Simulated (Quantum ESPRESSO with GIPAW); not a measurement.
## 13C and 27Al NMR of ScAlCO, calculated

Aim: the magnetic shielding of every site in ScAlCO.

Main program and level: Quantum ESPRESSO with GIPAW 8.0dev (patched build); DFT, PBEsol, plane-wave PAW (pslibrary 1.0.0 recipes), scalar-relativistic, GIPAW; a patched development version of the program.

## Step 1: The starting structure

The structure is hexagonal, space group P6_3mc (No. 186). Conventional cell: a = 3.241 Å, b = 3.241 Å, c = 10.172 Å, α = 90.00°, β = 90.00°, γ = 120.00°. Nearest to Sc lie 3 O at 2.16 Å and 3 C at 2.33 Å. Nearest to Al lie 1 O at 1.81 Å and 3 C at 2.04 Å. Nearest to O lie 1 Al at 1.81 Å and 3 Sc at 2.16 Å. Nearest to C lie 3 Al at 2.04 Å and 3 Sc at 2.33 Å. Farther neighbours and most contacts between anions are not listed.

The cell is a computed entry of the Materials Project; it need not be the form that is stable at ambient conditions.

This structure had its atoms relaxed beforehand (DFT, PBEsol, plane-wave PAW (pslibrary 1.0.0 recipes), Quantum ESPRESSO with GIPAW), starting from the database entry, since shieldings follow bond lengths closely.

## Step 2: The SCF step

GIPAW is a response on top of the ground state, so the wavefunctions come first. Their errors pass straight into the induced current, hence the tight threshold. No empty states are asked for: the response is solved without them. The mesh has a spacing of 0.19 Å⁻¹ at most. The PAW files were made with ld1.x from the pslibrary 1.0.0 recipes, with GIPAW reconstruction switched on.

File scf.in:

```
&control
  calculation = 'scf'
  prefix = 'x'
  outdir = './tmp/'
  pseudo_dir = './'
/
&system
  ibrav = 0
  nat = 8
  ntyp = 4
  ecutwfc = 60
  ecutrho = 410
  nbnd = 24
/
&electrons
  conv_thr = 1.0d-10
  mixing_beta = 0.7
  electron_maxstep = 100
/
ATOMIC_SPECIES
  Sc 44.956 Sc.pbesol-spn-kjpaw_psl.1.0.0-gipaw.UPF
  Al 26.982 Al.pbesol-n-kjpaw_psl.1.0.0-gipaw.UPF
  O 15.999 O.pbesol-n-kjpaw_psl.1.0.0-gipaw.UPF
  C 12.011 C.pbesol-n-kjpaw_psl.1.0.0-gipaw.UPF
CELL_PARAMETERS angstrom
  3.24090781 0.00000000 0.00000000
  -1.62045391 2.80670850 0.00000000
  0.00000000 0.00000000 10.17230395
ATOMIC_POSITIONS crystal
  Sc 0.33333333 0.66666667 0.30391628
  Sc 0.66666667 0.33333333 0.80391628
  Al 0.00000000 0.00000000 0.02026235
  Al 0.00000000 0.00000000 0.52026235
  O -0.00000000 -0.00000000 0.19817136
  O 0.00000000 0.00000000 0.69817136
  C 0.66666667 0.33333333 0.44096902
  C 0.33333333 0.66666667 0.94096902
K_POINTS automatic
  12 12 4 0 0 0
```

Command:

```console
$ mpirun -np 4 pw.x -nk 4 -in scf.in > scf.out
```

Log:

```text
using ibrav=0 with symmetry is DISCOURAGED, use correct ibrav instead

     bravais-lattice index     =            0
     lattice parameter (alat)  =       6.1244  a.u.
     unit-cell volume          =     624.4245 (a.u.)^3
     number of atoms/cell      =            8
     number of atomic types    =            4
     number of electrons       =        48.00
     number of Kohn-Sham states=           24
     kinetic-energy cutoff     =      60.0000  Ry
     charge density cutoff     =     410.0000  Ry
     scf convergence threshold =      1.0E-10
     mixing beta               =       0.7000
     number of iterations used =            8  plain     mixing
     Exchange-correlation= SLA-PW-PSX-PSC
                           (   1   4  10   8   0   0   0)
[...]
Sc               11.00    44.95600     Sc( 1.00)
     Al                3.00    26.98200     Al( 1.00)
     O                 6.00    15.99900     O ( 1.00)
     C                 4.00    12.01100     C ( 1.00)

     12 Sym. Ops. (no inversion) found ( 6 have fractional translation)
[...]
number of k points=    57
[...]
Dense  grid:    87459 G-vectors     FFT dimensions: (  40,  40, 128)

     Smooth grid:    39119 G-vectors     FFT dimensions: (  32,  32,  96)

     Check: negative core charge=   -0.000006

     Initial potential from superposition of free atoms

     starting charge      47.9907, renormalised to      48.0000
     Starting wfcs are   44 randomized atomic wfcs

     Self-consistent Calculation

     iteration #  1     ecut=    60.00 Ry     beta= 0.70
     Davidson diagonalization with overlap
     ethr =  1.00E-02,  avg # of iterations =  1.4

     total energy              =    -505.18918795 Ry
     estimated scf accuracy    <       2.48080182 Ry

     iteration #  2     ecut=    60.00 Ry     beta= 0.70
     Davidson diagonalization with overlap
     ethr =  5.17E-03,  avg # of iterations =  5.4

     total energy              =    -506.36143297 Ry
     estimated scf accuracy    <       1.56231234 Ry

     iteration #  3     ecut=    60.00 Ry     beta= 0.70
     Davidson diagonalization with overlap
     ethr =  3.25E-03,  avg # of iterations =  2.1

     total energy              =    -506.25877730 Ry
     estimated scf accuracy    <       0.34546348 Ry

[...]
c_bands:  3 eigenvalues not converged
     c_bands:  1 eigenvalues not converged
     c_bands:  2 eigenvalues not converged
     c_bands:  2 eigenvalues not converged
     c_bands:  2 eigenvalues not converged
     c_bands:  1 eigenvalues not converged
     c_bands: 5 eigenvalues not converged on the other pools
[...]
total energy              =    -506.58714833 Ry
[...]
iteration # 58     ecut=    60.00 Ry     beta= 0.70
     Davidson diagonalization with overlap
     ethr =  2.85E-13,  avg # of iterations =  7.1

     total energy              =    -506.58714833 Ry
     estimated scf accuracy    <          1.5E-10 Ry

     iteration # 59     ecut=    60.00 Ry     beta= 0.70
     Davidson diagonalization with overlap
     ethr =  2.85E-13,  avg # of iterations =  3.7

     End of self-consistent calculation
     [one-electron energies left out]

!    total energy              =    -506.58714833 Ry
     total all-electron energy =     -4475.272600 Ry
     estimated scf accuracy    <          6.9E-11 Ry

     The total energy is the sum of the following terms:
     one-electron contribution =     -99.07179013 Ry
     hartree contribution      =      75.21561391 Ry
     xc contribution           =     -64.18116072 Ry
     ewald contribution        =    -203.83544454 Ry
     one-center paw contrib.   =    -214.71436685 Ry

     convergence has been achieved in  59 iterations
[...]
JOB DONE.
```

Wall time 2.6 min (4 MPI ranks of Intel Xeon Gold 6455B (Sapphire Rapids), shared host); peak memory 0.85 GiB.

It converged in 59 cycles to an estimated accuracy of 7e-11 Ry, on 57 irreducible k-points.

## Step 3: Magnetic response

The job finds the current that a weak uniform field induces (applied as a long wave, q_gipaw) and the field that this current makes at each nucleus. On atoms with p or d valence electrons much of the paramagnetic part arises close to the nucleus, where the PAW partial waves rebuild the true states. pawproj makes the reconstruction use the PAW data sets' own projectors.

File nmr.in:

```
&inputgipaw
  job = 'nmr'
  prefix = 'x'
  tmp_dir = './tmp/'
  restart_mode = 'from_scratch'
  verbosity = 'low'
  q_gipaw = 0.01
  spline_ps = .true.
  conv_threshold = 1.0d-11
  use_nmr_macroscopic_shape = .false.
  pawproj(1) = .true.
  pawproj(2) = .true.
  pawproj(3) = .true.
  pawproj(4) = .true.
/
```

Command:

```console
$ mpirun -np 4 gipaw.x -in nmr.in > nmr.out
```

Log:

```text
[banner, memory and clock lines left out]
[a note of our patched build left out]

     Parallelizing q-star over 1 images

     IMPORTANT: XC functional enforced from input :
     Exchange-correlation= PBESOL
                           (   1   4  10   8   0   0   0)
     Any further DFT definition will be discarded
     Please, verify this is what you really want

     Check: negative core charge=   -0.000006
[...]
WARNING: some symmetry operations do not permute x, y and z, so the susceptibility and the shape term are
     wrong: all shieldings move alike (in wurtzite BN nosym gave 13 and 6 ppm more at 3 and 6 points an axis).
     Run pw.x with nosym, and raise the mesh until the susceptibility stays

     alpha_pv=     97.3143 eV

     spline_ps is .false., expect some extrapolation errors

     q-space interpolation up to    72.00 Rydberg

     GIPAW job: nmr
     NMR macroscopic correction: no
[...]
Computing the magnetic susceptibility     isolve=0    ethr=  0.1000E-10
     Starting from scratch
     k-point #    1 of    57      pool #  1    cpu time:       1.7
[...]
End of magnetic susceptibility calculation

     f-sum rule (1st term):
           -48.1488         -0.0000          0.0000
            -0.0000        -48.1488          0.0000
             0.0000          0.0000        -48.1897

     f-sum rule (2nd term):
            -1.1477         -0.0000          0.0000
            -0.0000         -1.1477         -0.0000
             0.0000         -0.0000         -1.0989

     f-sum rule (should be   -49.2777):
           -49.2965         -0.0000          0.0000
            -0.0000        -49.2965         -0.0000
             0.0000         -0.0000        -49.2887

[... susceptibilities left out ...]
     Contributions to the NMR chemical shifts: -------------------------------

     Macroscopic shape contribution in ppm:                    0.00
             0.0000          0.0000          0.0000
             0.0000          0.0000          0.0000
             0.0000          0.0000          0.0000

     Core contribution in ppm:

     Atom  1  Sc  pos: ( -0.000000  0.577350  0.953908)  core sigma:        1336.06
     Atom  2  Sc  pos: (  0.500000  0.288675  2.523269)  core sigma:        1336.06
     Atom  3  Al  pos: (  0.000000  0.000000  0.063598)  core sigma:         765.91
     Atom  4  Al  pos: (  0.000000  0.000000  1.632958)  core sigma:         765.91
     Atom  5  O   pos: (  0.000000  0.000000  0.622005)  core sigma:         270.50
     Atom  6  O   pos: (  0.000000  0.000000  2.191365)  core sigma:         270.50
     Atom  7  C   pos: (  0.500000  0.288675  1.384079)  core sigma:         199.99
     Atom  8  C   pos: ( -0.000000  0.577350  2.953439)  core sigma:         199.99

     Bare contribution in ppm:

     Atom  1  Sc  pos: ( -0.000000  0.577350  0.953908)  bare sigma:         -87.91
[...]
Atom  2  Sc  pos: (  0.500000  0.288675  2.523269)  bare sigma:         -87.91
[...]
Atom  3  Al  pos: (  0.000000  0.000000  0.063598)  bare sigma:         -17.27
[...]
Atom  4  Al  pos: (  0.000000  0.000000  1.632958)  bare sigma:         -17.27
[...]
Atom  5  O   pos: (  0.000000  0.000000  0.622005)  bare sigma:          -1.64
[...]
Atom  6  O   pos: (  0.000000  0.000000  2.191365)  bare sigma:          -1.64
[...]
Atom  7  C   pos: (  0.500000  0.288675  1.384079)  bare sigma:         -76.04
[...]
Atom  8  C   pos: ( -0.000000  0.577350  2.953439)  bare sigma:         -76.04
[...]
Diamagnetic contribution in ppm:

     Atom  1  Sc  pos: ( -0.000000  0.577350  0.953908)  dia sigma:          -9.12
[...]
Atom  2  Sc  pos: (  0.500000  0.288675  2.523269)  dia sigma:          -9.12
[...]
Atom  3  Al  pos: (  0.000000  0.000000  0.063598)  dia sigma:           2.44
[...]
Atom  4  Al  pos: (  0.000000  0.000000  1.632958)  dia sigma:           2.44
[...]
Atom  5  O   pos: (  0.000000  0.000000  0.622005)  dia sigma:          17.68
[...]
Atom  6  O   pos: (  0.000000  0.000000  2.191365)  dia sigma:          17.68
[...]
Atom  7  C   pos: (  0.500000  0.288675  1.384079)  dia sigma:           4.45
[...]
Atom  8  C   pos: ( -0.000000  0.577350  2.953439)  dia sigma:           4.45
[...]
Paramagnetic contribution in ppm:

     Atom  1  Sc  pos: ( -0.000000  0.577350  0.953908)  para sigma:        -366.66
[...]
Atom  2  Sc  pos: (  0.500000  0.288675  2.523269)  para sigma:        -366.66
[...]
Atom  3  Al  pos: (  0.000000  0.000000  0.063598)  para sigma:        -312.83
[...]
Atom  4  Al  pos: (  0.000000  0.000000  1.632958)  para sigma:        -312.83
[...]
Atom  5  O   pos: (  0.000000  0.000000  0.622005)  para sigma:         -67.28
[...]
Atom  6  O   pos: (  0.000000  0.000000  2.191365)  para sigma:         -67.28
[...]
Atom  7  C   pos: (  0.500000  0.288675  1.384079)  para sigma:         -97.83
[...]
Atom  8  C   pos: ( -0.000000  0.577350  2.953439)  para sigma:         -97.83
[...]
Paramagnetic US occ-occ contribution in ppm:

     Atom  1  Sc  pos: ( -0.000000  0.577350  0.953908)  para_oo sigma:          -2.01
[...]
Atom  2  Sc  pos: (  0.500000  0.288675  2.523269)  para_oo sigma:          -2.01
[...]
Atom  3  Al  pos: (  0.000000  0.000000  0.063598)  para_oo sigma:          -0.86
[...]
Atom  4  Al  pos: (  0.000000  0.000000  1.632958)  para_oo sigma:          -0.86
[...]
Atom  5  O   pos: (  0.000000  0.000000  0.622005)  para_oo sigma:           2.67
[...]
Atom  6  O   pos: (  0.000000  0.000000  2.191365)  para_oo sigma:           2.67
[...]
Atom  7  C   pos: (  0.500000  0.288675  1.384079)  para_oo sigma:           0.58
[...]
Atom  8  C   pos: ( -0.000000  0.577350  2.953439)  para_oo sigma:           0.58
[...]
Paramagnetic US L_R Q_R contribution in ppm:

     Atom  1  Sc  pos: ( -0.000000  0.577350  0.953908)  para_lq sigma:        -378.73
[...]
Atom  2  Sc  pos: (  0.500000  0.288675  2.523269)  para_lq sigma:        -378.73
[...]
Atom  3  Al  pos: (  0.000000  0.000000  0.063598)  para_lq sigma:           2.77
[...]
Atom  4  Al  pos: (  0.000000  0.000000  1.632958)  para_lq sigma:           2.77
[...]
Atom  5  O   pos: (  0.000000  0.000000  0.622005)  para_lq sigma:        -221.26
[...]
Atom  6  O   pos: (  0.000000  0.000000  2.191365)  para_lq sigma:        -221.26
[...]
Atom  7  C   pos: (  0.500000  0.288675  1.384079)  para_lq sigma:         -29.93
[...]
Atom  8  C   pos: ( -0.000000  0.577350  2.953439)  para_lq sigma:         -29.93
[...]
Total NMR chemical shifts in ppm: ---------------------------------------
     (adopting the Simpson convention for anisotropy and asymmetry)-----------

     Atom  1  Sc  pos: ( -0.000000  0.577350  0.953908)  Total sigma:         491.63
           525.6300         -0.0000          0.0000
            -0.0000        525.6300         -0.0000
             0.0000         -0.0000        423.6316

     Sc      1    anisotropy:   -102.00    eta:    0.0000
[...]
Atom  2  Sc  pos: (  0.500000  0.288675  2.523269)  Total sigma:         491.63
[... its tensor is left out ...]
     Atom  3  Al  pos: (  0.000000  0.000000  0.063598)  Total sigma:         440.16
           427.7955         -0.0000          0.0000
            -0.0000        427.7955          0.0000
             0.0000          0.0000        464.8856

     Al      3    anisotropy:     37.09    eta:    0.0000
[...]
Atom  4  Al  pos: (  0.000000  0.000000  1.632958)  Total sigma:         440.16
[... its tensor is left out ...]
     Atom  5  O   pos: (  0.000000  0.000000  0.622005)  Total sigma:           0.67
            23.5128         -0.0000          0.0000
            -0.0000         23.5128          0.0000
             0.0000          0.0000        -45.0190

     O       5    anisotropy:    -68.53    eta:    0.0000
[...]
Atom  6  O   pos: (  0.000000  0.000000  2.191365)  Total sigma:           0.67
[... its tensor is left out ...]
     Atom  7  C   pos: (  0.500000  0.288675  1.384079)  Total sigma:           1.23
           -25.4163         -0.0000          0.0000
            -0.0000        -25.4163         -0.0000
             0.0000         -0.0000         54.5114

     C       7    anisotropy:     79.93    eta:    0.0000
[...]
Atom  8  C   pos: ( -0.000000  0.577350  2.953439)  Total sigma:           1.23
[... its tensor is left out ...]
```

The job ended after 14 min (4 MPI ranks; peak memory 0.52 GiB; 55 min of CPU time).

The f-sum rule is met to 0.019 of 49.3 (0.04 %). Converged shieldings require that this miss be small, but a small miss does not prove them. gipaw.x warns that with these symmetry operations the susceptibility and the shape term are unreliable; the other terms are not touched.

From the symmetric part of each tensor, with principal values σ11 ≤ σ22 ≤ σ33: σ_iso is their mean, the span is σ33 − σ11 and the skew 3(σ_iso − σ22)/span. (gipaw.x prints an anisotropy in another convention.)

```tsv
site	atom no.	atoms in cell	σ_iso (ppm)	span (ppm)	skew
Sc	1	2	492	102	-1.00
Al	3	2	440.2	37.1	1.00
O	5	2	0.7	68.5	-1.00
C	7	2	1.2	79.9	1.00
```

The macroscopic shape term is switched off. Differences within the crystal don't depend on it, but shieldings of different compounds can't be compared to better than a few ppm without it.

An axis of order three or more runs through Sc, Al, O and C, so two principal values coincide and the skew is ±1. In this run the largest span is that of Sc (site symmetry 3m), with principal values 424, 526 and 526 ppm.

27Al, 17O and 45Sc also have a quadrupolar coupling here. It is not given: on PAW files the efg job of this gipaw.x leaves out the augmentation charge of neighbouring atoms and can miss by tens of per cent.

## Step 4: Sites, surroundings and shifts

A shielding is counted from the bare nucleus and a shift from a reference compound, with the opposite sign. Here the reference is a mean over several measured solids, with the slope held at one.

Reference lines, from the same functional and files: 13C: δ = (162.2 − σ), zero at TMS, fitted to 5 measured values, from C, Li2CO3, MgCO3, Na2CO3 and SiC, with a scatter of 0.85 ppm r.m.s., on σ without the shape term. Kinds of site that fitted badly were split off after the misses were seen, so the scatter is that of the points kept.

Covalently bonded atoms count as neighbours within 1.18 times the sum of their radii. Otherwise a cation's neighbours lie within 1.2 times its shortest bond (1.3 for large cations, each anion's radius taken off where they differ), and an anion's are the cations that count it.

```tsv
site	atom no.	atoms in cell	surroundings	bonds (Å)	δ_iso (ppm)
Sc	1	2	ScO3C3	2.16 to 2.33	-
Al	3	2	AlOC3	1.81 to 2.04	-
O	5	2	non-bridging on Al; 4 neighbours	1.81 to 2.16	-
C	7	2	CAl3Sc3	2.04 to 2.33	161.0
```

Simulated spectrum: 13C MAS at 5 kHz, 9.4 T (100.7 MHz), lines broadened by 0.8 ppm; rigid lattice, with dipolar and J couplings left out. Its lines over 1.5 % of the strongest:

```tsv
δ (ppm)	area
210.7	0.09
161.0	1.00
111.4	0.07
61.7	0.02
```

Spinning sidebands lie 49.7 ppm apart.

## Step 5: What goes wrong with a poor setting

For contrast, the same job on a spoilt input.

Changes to scf.in since step 2:

```diff
@@ -15,3 +15,3 @@
 &electrons
-  conv_thr = 1.0d-10
+  conv_thr = 1.0d-05
   mixing_beta = 0.7
```

Command:

```console
$ mpirun -np 4 pw.x -nk 4 -in scf.in > scf.out
```

This SCF reached its threshold; then the response:

nmr.in is that of step 3.

Command:

```console
$ mpirun -np 4 gipaw.x -in nmr.in > nmr.out
```

Log:

```text
[banner, memory and clock lines left out]
[a note of our patched build left out]

     Parallelizing q-star over 1 images

     IMPORTANT: XC functional enforced from input :
     Exchange-correlation= PBESOL
                           (   1   4  10   8   0   0   0)
     Any further DFT definition will be discarded
     Please, verify this is what you really want

     Check: negative core charge=   -0.000006
[...]
WARNING: some symmetry operations do not permute x, y and z, so the susceptibility and the shape term are
     wrong: all shieldings move alike (in wurtzite BN nosym gave 13 and 6 ppm more at 3 and 6 points an axis).
     Run pw.x with nosym, and raise the mesh until the susceptibility stays

     alpha_pv=     97.3408 eV

     spline_ps is .false., expect some extrapolation errors

     q-space interpolation up to    72.00 Rydberg

     GIPAW job: nmr
     NMR macroscopic correction: no
[...]
Computing the magnetic susceptibility     isolve=0    ethr=  0.1000E-10
     Starting from scratch
     k-point #    1 of    57      pool #  1    cpu time:       1.7
[...]
```

Elapsed: 11 min, on 4 MPI ranks; peak memory 0.2 GiB.

The run was cut off at the time limit set for it, so what the fault does to the result is not seen. The fault: a loose SCF threshold. Errors of the ground-state wavefunctions pass into the induced current.

## Step 6: Results

| Property | Result |
| --- | --- |
| 13C shift | 161.0 ppm |
| 27Al shielding without shape term | 440.2 ppm |
| 17O shielding without shape term | 0.7 ppm |
| 45Sc shielding without shape term | 492 ppm |

In words: 13C has one site (CAl3Sc3), with isotropic shift 161.0 ppm. No sound run at another cutoff or mesh is at hand, so convergence rests on the f-sum rule and on experience with these files. Semilocal functionals place the empty 3d states of Sc too low, which is known to deshield neighbouring O too much. This build of gipaw.x prints that it is not audited and that its numbers are no references by themselves. It also reports spline_ps as false although the input sets it; why was not traced. pw.x warned of eigenvalues not converged in some cycles of 1 ground-state run, which then met the threshold.

[Banner, clock, file and message-heading lines were taken out of the pw.x and gipaw.x logs.]

[Logs are printed without paths, hosts, clocks, repeated set-up lines and the standing remarks that a program may print on its own settings, such as how far it seeks lower states.]

[Hosts, paths, dates, database ids (printed as entryN), source tags and the programs' standing remarks are cut or masked in the printed files.]

[Where no reference line passes its bar on scatter, no shift is given, so a measured shift of this compound may stand uncompared.]
